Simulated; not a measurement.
# I_C (+1) in a 108-atom cell of SiC (P6_3mc), part 2 of 2

Aim: the structure, spin and electronic states of I_C in SiC (P6_3mc) with charge +1. The model is a cell of 108 host atoms with 1 C taken out and 1 I put in.

Plane-wave PAW DFT, r2SCAN; relaxation and single points of a defect supercell at fixed charge in a uniform background.

So far: The structure; Geometry, r2SCAN.

## (2) Geometry, r2SCAN (continued)

Level of this step: plane-wave PAW DFT, r2SCAN; relaxation of all atoms of a defect supercell at fixed charge in a uniform background; PAW set soft_1.

Step by step:

```csv
step,energy less that of the first step (eV),largest force component (eV/Å)
1,0.0000,25.7587
2,-11.9023,10.4035
3,-18.7134,4.2420
4,-20.4291,0.7520
5,-20.5411,0.5914
6,-20.5378,0.7199
7,-20.6031,0.1449
8,-20.6058,0.1043
9,-20.6104,0.1304
10,-20.5546,0.7805
11,-20.6154,0.1377
12,-20.5882,0.6208
13,-20.6258,0.0878
14,-20.6266,0.0766
15,-20.6271,0.0166
16,-20.6271,0.0165
```

Relaxation steps 6, 10, 12 were tried and not accepted.

The atoms that moved most (Å, from the sites as typed, ahead of the random displacement, the mean shift of all atoms taken out):

```csv
atom,dx,dy,dz,length
Si89,0.537,-0.302,-0.221,0.655
Si53,-0.534,-0.296,-0.210,0.646
Si51,0.004,0.004,0.491,0.491
Si101,0.003,0.424,-0.149,0.450
C45,0.003,-0.039,0.085,0.094
C93,0.038,0.025,0.076,0.089
Si37,0.007,-0.033,0.081,0.088
C56,-0.044,-0.006,-0.075,0.087
```

The largest force component ends at 0.0165 eV/Å, within the tolerance of 0.02 eV/Å. The energy fell by 20.63 eV, counted from the randomly displaced start.

Neighbours of I59 at the end:

```csv
atom,distance (Å)
Si51,2.398
Si101,2.400
Si53,2.482
Si89,2.512
C11,3.052
C47,3.058
C23,3.120
C95,3.127
C92,3.130
C56,3.133
C45,3.145
Si50,3.151
C71,3.180
```

Among the atoms that came to bonding distance: Si53–Si5 2.56 Å (from 3.08); Si89–Si17 2.55 Å (from 3.08); Si89–Si77 2.54 Å (from 3.08).

## (3) Levels and charges at this geometry

The relaxed structure is kept and the sampling changed to a 2×2×2 shifted mesh. This run also reports how far each state near the gap is spread, and the spin density at the nuclei.

The sampling is now a 2×2×2 shifted mesh.

qp1_M2.point/input.yaml

```yaml
crystal:
  checkpoint: "../qp1_M2.relax.run"
  host: checkpoint
total_charge: 1
basis:
  ecutwfc: 500
  xc_grid: 2
hamiltonian:
  xc: r2scan
  pseudopotentials: { kind: paw, paw: { folder: soft_1 } }
kpoints:
  mp_grid: { grid: [2, 2, 2], shift: [0.5, 0.5, 0.5] }
magnetization:
  spin_polarized: true
  initial_magnetization: 2
  spin_locking: { lock_magnetization: hard }
scf:
  occupations: { method: fermi_dirac, width: 0.01 }
  max_iter: 60
output:
  forces: true
  eigenvalues: true
  charged_corrections:
    epsilon: [7.09, 7.09, 7.35]
    static_epsilon: [10.43, 10.43, 10.95]
    defect_position: [0.555556, 0.444444, 0.541528]
  eigenstates: { localisation: true }
  populations: true
  efg: {}
  band_densities: [{ bands: [v1, v1] }, { bands: [c1, c1] }]
  write_density: true
  write_potential: true
  volumetric_format: npy
  elf: true
checkpoint:
  read: "../qp1_M2.relax.run"
  write: "../qp1_M2.point.run"
  compress: false
  write_wavefunctions: false
  write_every: 100000
```

Run with:

```
$ dft run input.yaml --threads 4 --pin off --max-ram 15073MiB --backend cpu --events-out ev --progress --plain --runs-dir out
```

Numbers of over 12 decimals in the logs are rounded to 6 here.

The log of the run:

```text
[...]
crystal.checkpoint: the structure is that of <dir>, a `relax` run, at its step 16: its result, under r2scan at a charge of 1 e; 108 atoms read, 0 with a starting moment; crystal.structure_sha256 for this input is
I: output.efg is read without spin–orbit coupling, which moves field gradients at and beside such atoms by some per cent and up to a factor of two; PAW files take it under magnetization.noncollinear and magnetization.spin_orbit
[...]
Crystal: 108 atoms, lattice volume = 1116.095 Å³
Basis set: ecut = 500 eV, 28399 PW (Γ), exchange–correlation on 144×144×240 points (8 copies of the dense FFT grid, shifted against one another)
Bands: 331, of which v1, the nominal top of the filled ones, is band 222 counted from 1 (221 counted from 0)
Symmetry: 1 space group operations
[...]
k-points: 4 of 8 (time reversal used)
[...]
Stability of the state it starts from, as read at its close in the collinear treatment: not read, because the mixer in use, unlike msr1, does not test its closes by its own steps (another_mixer); its run was given moments
Starting moments: Σ|m| = 2 μB on 108 of 108 sites; this step starts from the density that it was given
[...]
SCF iter  11: F=-55409.092880 eV  HF=-55409.092880 eV  |F-HF|=9.75e-10  |Δ(HF+E_count)|=   6.42e-9  Δρ=6.20e-7 (↑6.20e-7 ↓5.93e-7)  dr2=1.31e-8  dr2_τ=4.65e-11  dr2_m=1.74e-10  M=2.000 μB ∫|m|=2.144 μB  ethr=7.37e-12  ⟨swp⟩=8.5  Hψ=13507  notcnv=0
SCF 1 converged in 11 iterations: F = -55409.092880 eV  dr2 = 1.31e-8
[...]
this state was not tested for a lower state beside it, because the mixer in use, unlike msr1, does not test its closes by its own steps (another_mixer; see scf.mixing.algorithm and scf.lower_state_search)
SCF converged after 11 iterations
Magnetization: 2.0000 μB (223.0000 up, 221.0000 down)
Absolute magnetization: 2.1483 μB (∫|ρ↑−ρ↓|, with the PAW one-centre terms)
[...]
Per-site moments (μB) at R_I (Å): [(0.000740603, 0.774450), (0.00222747, 0.767889), (0.00452292, 0.772702), [... 105 left out ...]
Free energy (F): -55409.092880 eV
[...]
Internal energy: -55409.092880 eV  (E = F + TS)
E sigma→0 (E₀):  -55409.092880 eV
Fermi energy:    11.886336 (↑ 12.077522, ↓ 10.826105) eV
[...]
--- Forces (eV/Å), atoms counted from 1 ---
  atom   1  Si     0.02449643    -0.02787015     0.02886317
  atom   2  Si    -0.06001343     0.03212929     0.11376967
  [... 8 atoms left out ...]
  atom  11  C     -0.04305421    -0.03265140    -0.01703676
  [... 35 atoms left out ...]
  atom  47  C      0.05235135     0.00900515    -0.06448839
  [... 3 atoms left out ...]
  atom  51  Si     0.04492116    -0.04224013    -0.07441103
  [... 1 atom left out ...]
  atom  53  Si    -0.21650530    -0.17533979    -0.07749966
  [... 5 atoms left out ...]
  atom  59  I      0.21317971     0.10547426     0.04720834
  [... 11 atoms left out ...]
  atom  71  C     -0.07418852     0.03630114    -0.02985588
  [... 17 atoms left out ...]
  atom  89  Si    -0.03670710     0.02874938     0.08354784
  [... 5 atoms left out ...]
  atom  95  C     -0.02128670    -0.10974614    -0.10716610
  [... 5 atoms left out ...]
  atom 101  Si     0.01476199    -0.22215891     0.06555833
  [... 5 atoms left out ...]
  atom 107  C     -0.22063937     0.01332764    -0.12162386
  [... 1 atom left out ...]
  max |Σ_I F_I| component: 1.36e-2 eV/Å
--- PAW observables at the nuclei: V_zz in 10²¹ V/m², potentials from the cell's mean, atoms counted from 1 ---
  [... 20 lines on atoms farther from the defect left out ...]
  atom  11  C  V_zz =    +0.843086   η = 0.7905   by run symmetry: allowed
            electrostatic potential = -418.919159 V   contact ρ = 865.745157 e/Å³   contact ρ_s (e/Å³): all electrons +0.396088, valence +0.403455
  [... 70 lines on atoms farther from the defect left out ...]
  atom  47  C  V_zz =    +0.779568   η = 0.7227   by run symmetry: allowed
[...]
atom  51  Si V_zz =    +9.285082   η = 0.0165   by run symmetry: allowed
[...]
atom  53  Si V_zz =    +4.819612   η = 0.1210   by run symmetry: allowed
[...]
atom  59  I  V_zz =   -18.351519   η = 0.7214   by run symmetry: allowed
[...]
atom  71  C  V_zz =    +0.787511   η = 0.8158   by run symmetry: allowed
[...]
atom  89  Si V_zz =    +4.455505   η = 0.1019   by run symmetry: allowed
[...]
atom  95  C  V_zz =    +0.850378   η = 0.7853   by run symmetry: allowed
[...]
atom 101  Si V_zz =    +9.318466   η = 0.0332   by run symmetry: allowed
[...]
atom 107  C  V_zz =    +0.873638   η = 0.6877   by run symmetry: allowed
[...]
F Makov-Payne    = n/a  (the rows are of the electrons' constant alone; dft place-levels tells what screens the charge)
[...]
--- Band table (eV; the first three rows and the last of 8) ---
[...]
[... further k-points left out ...]
--- Löwdin populations: 108 sites ---
  site symbol       q [e]    m [muB]
     0     Si      2.9249     0.0036
     1     Si      2.9297     0.0054
  [... 8 atoms left out ...]
    10      C      4.9848     0.0478
  [... 35 atoms left out ...]
    46      C      4.9863     0.0547
  [... 3 atoms left out ...]
    50     Si      3.0650     0.0403
  [... 1 atom left out ...]
    52     Si      3.1777     0.3303
  [... 5 atoms left out ...]
    58      I     16.2896     0.0692
  [... 11 atoms left out ...]
    70      C      4.9793     0.0296
  [... 17 atoms left out ...]
    88     Si      3.1808     0.3445
  [... 5 atoms left out ...]
    94      C      4.9837     0.0562
  [... 5 atoms left out ...]
   100     Si      3.0681     0.0312
  [... 5 atoms left out ...]
   106      C      4.9810     0.0288
  [... 1 atom left out ...]
  spilling = 0.010576 (of n_electrons = 444.000000)
--- Band densities, each state counted as filled ---
  window                                       electrons  max residual (eV)  cut levels
  bands: [v1, v1]                    1.000000 + 1.000000             2.6e-4           0
  bands: [c1, c1]                    1.000000 + 1.000000             1.2e-4           0
```

It took 3.7 min on 4 threads of Intel Xeon 6975P-C (Granite Rapids), shared host; peak memory 9.4 GiB; 14 min of CPU time.

Under r2SCAN at a 2×2×2 shifted mesh the largest force component on this structure is 0.24 eV/Å, so it isn't at rest in these settings.

States next to the filling edge at the first k-point, on the run's own zero (eigenstates.tsv). The participation number counts the atoms that a state is spread over, of 108; bands count from 0.

```csv
spin,band,energy (eV),occupation,participation,largest share on,share
down,215,8.984,1.00,74.5,C22,0.03
down,216,9.129,1.00,64.2,C95,0.04
down,217,9.212,1.00,72.6,C103,0.03
down,218,9.238,1.00,71.5,C46,0.03
down,219,9.344,1.00,74.5,I59,0.03
down,220,9.456,1.00,79.2,C23,0.03
down,221,12.071,0.00,46.3,Si51,0.07
down,222,12.500,0.00,87.1,Si89,0.04
down,223,12.716,0.00,74.0,Si64,0.02
down,224,12.826,0.00,90.0,Si4,0.02
down,225,12.966,0.00,83.7,Si101,0.03
up,217,9.199,1.00,73.0,C103,0.03
up,218,9.222,1.00,71.3,C46,0.03
up,219,9.323,1.00,76.9,I59,0.03
up,220,9.437,1.00,80.6,C23,0.02
up,221,11.272,1.00,23.0,Si89,0.14
up,222,11.795,1.00,24.5,Si53,0.11
up,223,12.593,0.00,91.5,Si53,0.03
up,224,12.671,0.00,79.0,Si53,0.03
up,225,12.796,0.00,83.8,Si51,0.04
up,226,12.933,0.00,73.3,Si51,0.05
up,227,13.024,0.00,59.2,Si51,0.06
```

Under r2SCAN at the first k-point of a 2×2×2 shifted mesh, the highest filled state is spin up, spread over 24 of 108 atoms, and the lowest empty one, 0.28 eV above it, is spin down, spread over 46 of 108 atoms.

Löwdin populations of the atoms near the centre, and their excess over far atoms of the same element, which can also hold differences between inequivalent host sites (the log counts sites from 0):

```csv
atom,distance from the centre (Å),electrons,excess
I59,0.08,16.290,-
Si101,2.33,3.068,0.136
Si51,2.38,3.065,0.133
Si53,2.54,3.178,0.246
Si89,2.54,3.181,0.249
C95,3.11,4.984,0.006
C47,3.11,4.986,0.009
C107,3.12,4.981,0.003
```

The largest moments in the atoms' spheres: Si89 0.07, Si53 0.07, C47 0.03, C95 0.03, C83 0.03, C11 0.03 μB.

Isotropic hyperfine couplings from the contact spin densities (Fermi contact term with core polarisation, no dipolar part), the largest:

```csv
atom,isotope,distance from the centre (Å),contact spin density (e/Å³),A (MHz)
I59,127I,0.08,5.64,376.2
Si89,29Si,2.54,1.38,-90.7
Si53,29Si,2.54,1.19,-78.2
C23,13C,3.14,0.440,36.7
C95,13C,3.11,0.437,36.4
C47,13C,3.11,0.430,35.8
Si50,29Si,3.16,0.537,-35.4
C11,13C,3.13,0.396,33.0
C83,13C,5.32,0.355,29.6
C107,13C,3.12,0.263,21.9
```

Spin density in the ac plane at fractional y = 0.444, through the centre, with atoms of Si and C and I within 0.45 Å of it.

Values in units of 1e-2 e/Å³, 13 rows by 16 columns, each cell a mean:
```
0.0 0.0 0.0 0.0 0.0 0.0 0.0 0.0 0.0 0.0 0.0 0.0 0.0 0.0 0.0 0.0
0.0 0.0 0.0 0.0 0.0 0.0 0.0 0.0 0.0 0.0 0.0 0.0 0.0 0.0 0.0 0.0
0.0 0.0 0.1 0.1 0.1 0.0 0.0 0.3 0.8 0.9 0.3 0.0 0.0 0.1 0.1 0.1
0.0 0.0 0.1 0.2 0.2 0.1 0.0 0.2 0.8 0.9 0.3 0.0 0.1 0.2 0.2 0.2
0.1 0.1 0.0 0.0 0.1 0.1 0.1 0.3 0.2 0.2 0.3 0.1 0.1 0.1 0.0 0.0
0.1 0.1 0.9 0.8 0.3 0.2 0.3 1.0 0.5 0.3 0.8 0.3 0.2 0.4 0.9 0.9
0.5 0.5 0.9 1.4 1.0 0.8 0.3 0.1 0.4 0.4 0.1 0.3 0.8 1.0 1.6 1.0
0.5 0.5 0.1 0.0 0.0 0.3 0.2 0.0 0.2 0.2 0.0 0.2 0.3 0.0 0.0 0.1
0.2 0.2 0.5 0.2 0.1 0.0 0.2 0.8 0.4 0.4 0.7 0.2 0.0 0.1 0.1 0.5
0.1 0.1 0.1 0.2 0.1 0.0 0.1 0.2 0.3 0.3 0.2 0.1 0.0 0.1 0.1 0.1
0.0 0.0 0.1 0.1 0.1 0.0 0.1 0.1 0.2 0.2 0.1 0.1 0.0 0.0 0.1 0.1
0.0 0.0 0.0 0.0 0.0 0.0 0.0 0.0 0.0 0.0 0.1 0.0 0.0 0.0 0.0 0.0
0.0 0.0 0.0 0.0 0.0 0.0 0.0 0.0 0.0 0.0 0.0 0.0 0.0 0.0 0.0 0.0
```
Columns run along a (9.2 Å), rows up along c (15.1 Å). Atoms in or near the plane, at fractional coordinates: Si at (0.22, 0.33), Si at (0.22, 0.67), C at (0.22, 0.21), C at (0.22, 0.54), Si at (0.55, 0.33), Si at (0.56, 0.70), C at (0.55, 0.21), I at (0.55, 0.54), Si at (0.89, 0.33), Si at (0.89, 0.67), C at (0.89, 0.21), C at (0.89, 0.54).

Valence density in the ac plane at fractional y = 0.444, through the centre, with atoms of Si and C and I within 0.45 Å of it. It is the smooth field of the valence electrons, not physical close to the nuclei.

Ten steps, logarithmic in the rise over the least value, from '_' (0 e/Å³) to '@' (11 e/Å³), each cell a mean:
```
::::::....______..::::::..______..::::::::..______..
::::::..________..::::::..________..::::..________..
------::..____..::--==--::..____..--------..______::
--====--..____..::--==--::..____::--====--::..__..::
::::::::..______..::::::....____..::::::::..______..
..::::....____....::::::::::....::::::::....____....
--------::::::::----------::..::----------::::::::::
--------::....::----------::..::------------::..::--
::....::::::::::::......::------::......::::::::::::
..__..::--====--::..__::--==**++--::..__..--==++==--
::::::--++++++++--....--++%%@@@@**--::..::==++++++==
--::----++++++==--::::--++%%@@%%**--::::::==++++++==
::::::::::::::::::......::--------::......::::::::::
..::::....__........................................
------::::::::::::----::::::::::::::----::::::::::::
----------....------------::..::------------::..::--
::..::::::::::::::::..::::::::::::::....::::::::::::
..__..::--====--::..__..::======--::..__..--======::
::..::--++++++++--::..::==++++++==--::::--==++++++==
--::::--++++++++==::::--==++++++==--::::--==++++++==
::::::::::::::::::::::::::::::::::::::::::::::::::::
::::::..________..::::::..______....::::....______..
------::..____..::--==--::..____..::------..______::
--====--..____..::====--::..____::--====--::..__..::
```
Columns run along a (9.2 Å), rows up along c (15.1 Å). Atoms in or near the plane, at fractional coordinates: Si at (0.22, 0.33), Si at (0.22, 0.67), C at (0.22, 0.21), C at (0.22, 0.54), Si at (0.55, 0.33), Si at (0.56, 0.70), C at (0.55, 0.21), I at (0.55, 0.54), Si at (0.89, 0.33), Si at (0.89, 0.67), C at (0.89, 0.21), C at (0.89, 0.54).

Electrostatic potential energy in the ac plane at fractional y = 0.444, through the centre, with atoms of Si and C and I within 0.45 Å of it. With pseudopotentials it is smooth inside the atoms' cores, unlike the true potential.

Values in eV, 13 rows by 16 columns, each cell a mean:
```
  7   7  11  12  12   9   7  10  12  12  10   7   8  11  12  11
  6   6  11  13  12   8   5   9  12  13  10   5   7  12  13  11
  6   5  10  11  11   8   6   8   9   9   8   6   7  11  11  10
 10  10   3  -7  -3   9   9   0 -15 -14  -3   9   9  -1  -7   1
  9  10  -9 -12 -15   5  11   5 -10 -10   3  11   7 -15 -11 -12
 11  11   0 -18  -6  11  10  -8 -15 -14 -10  10  12  -4 -18  -2
  4   4   5  -4   2   9   9  -2 -13 -13  -4   9   9   3  -4   4
 10  11  10   7   8  11  11  11   6   5  10  11  11   8   6  10
  8   8 -12 -14 -18   5  10  -2 -18 -17  -4   9   6 -17 -13 -14
 11  11   3 -13  -4  10  12   8  -9 -10   7  12  10  -2 -14   2
  5   4   0 -19 -10   6   3   5 -14 -16   4   3   5  -8 -20  -2
  9   8  12  13  12  10   8  10  13  13  11   8   9  12  13  12
  5   5  10  13  12   7   3   8  12  12   9   4   6  11  13  11
```
Columns run along a (9.2 Å; values clipped at the 3rd and 97th percentile), rows up along c (15.1 Å). Atoms in or near the plane, at fractional coordinates: Si at (0.22, 0.33), Si at (0.22, 0.67), C at (0.22, 0.21), C at (0.22, 0.54), Si at (0.55, 0.33), Si at (0.56, 0.70), C at (0.55, 0.21), I at (0.55, 0.54), Si at (0.89, 0.33), Si at (0.89, 0.67), C at (0.89, 0.21), C at (0.89, 0.54).

From the caveats of place-levels on the r2SCAN run of this state at a 2×2×2 shifted mesh, each cut to its opening words:

- charge +1 (2 μB): it parts from the run at its places by a charge that spreads by about 2.5 Å along one vector (1.4 Å or more is wide), by its potential at epsilon [7.09, 7.09, [...]
- charge +1 (2 μB): the far atoms show a dipole or second moment of the defect's charge, for which the correction takes or leaves out 0.052 eV: further moments aren't read, and [...]
- charge +1 (2 μB): its sublattices stand up to 0.0511 Å off the host's, which by the two runs' forces adds about +0.02 eV to its energy against the host's, and moves the band [...]
- charge +1 (2 μB): flagged: stability check not made

## (4) What came out

* charge: +1
* total moment: 2.00 μB, locked in the input
* energy over the lowest state of this charge, uncorrected: 0.14 eV
* energy gained in the first finished relaxation of this state as set up: 20.63 eV, from the randomly displaced start
* largest displacement from the ideal sites: 0.65 Å
* neighbours of I59: Si 2.40, Si 2.40, Si 2.48, Si 2.51, C 3.05, C 3.06 Å
* correction by place-levels, image charge and alignment (r2SCAN): 0.52 eV
* move of I59 off its site: 0.08 Å
* highest filled state at the first k-point: spin up, spread over 24 of 108 atoms
* lowest empty state at the first k-point: 0.28 eV above it, spin down, spread over 46 of 108 atoms

In words: At charge +1 the cell relaxes by 20.63 eV from its start (a figure that depends in part on that start) in its first finished relaxation; after the last one (r2SCAN) atoms stand up to 0.65 Å from the ideal sites; at the first k-point the highest filled state is spread over 24 of 108 atoms and the lowest empty one lies 0.28 eV above it. place-levels (r2SCAN) holds charge +1 at 0 μB (lowest) and 2 μB (0.13 eV over the lowest), and puts (+2/+1) at 1.57 eV and (+1/0) at 2.09 eV above the valence top, with a gap of 2.37 eV. Another run of this charge, with another spin or start, lies 0.14 eV lower under r2SCAN at a 2×2×2 shifted mesh, a margin that sampling or further relaxation can turn. The energy fell by 20.627 eV from the randomly displaced start; against the sites as typed, Si89 ends farthest off, by 0.65 Å, once the mean shift is taken out. Keep in mind: r2SCAN makes the gap too small and tends to spread out bound carriers; spin–orbit coupling, which can matter with heavy atoms, is left out; force components of up to 0.24 eV/Å remain in a run at the final settings.

[Logs are printed without paths, hosts, clocks, repeated set-up lines and the standing remarks that a program may print on its own settings, such as how far it seeks lower states.]

[Hosts, paths, dates, database ids (printed as entryN), source tags and the programs' standing remarks are cut or masked in the printed files.]

[A defect's name tells the site on which it was built; relaxed atoms can leave that site.]

[For some hosts the program warned that the k-mesh of the response run may be too coarse for force constants and the static dielectric constant; such warnings are not shown here.]
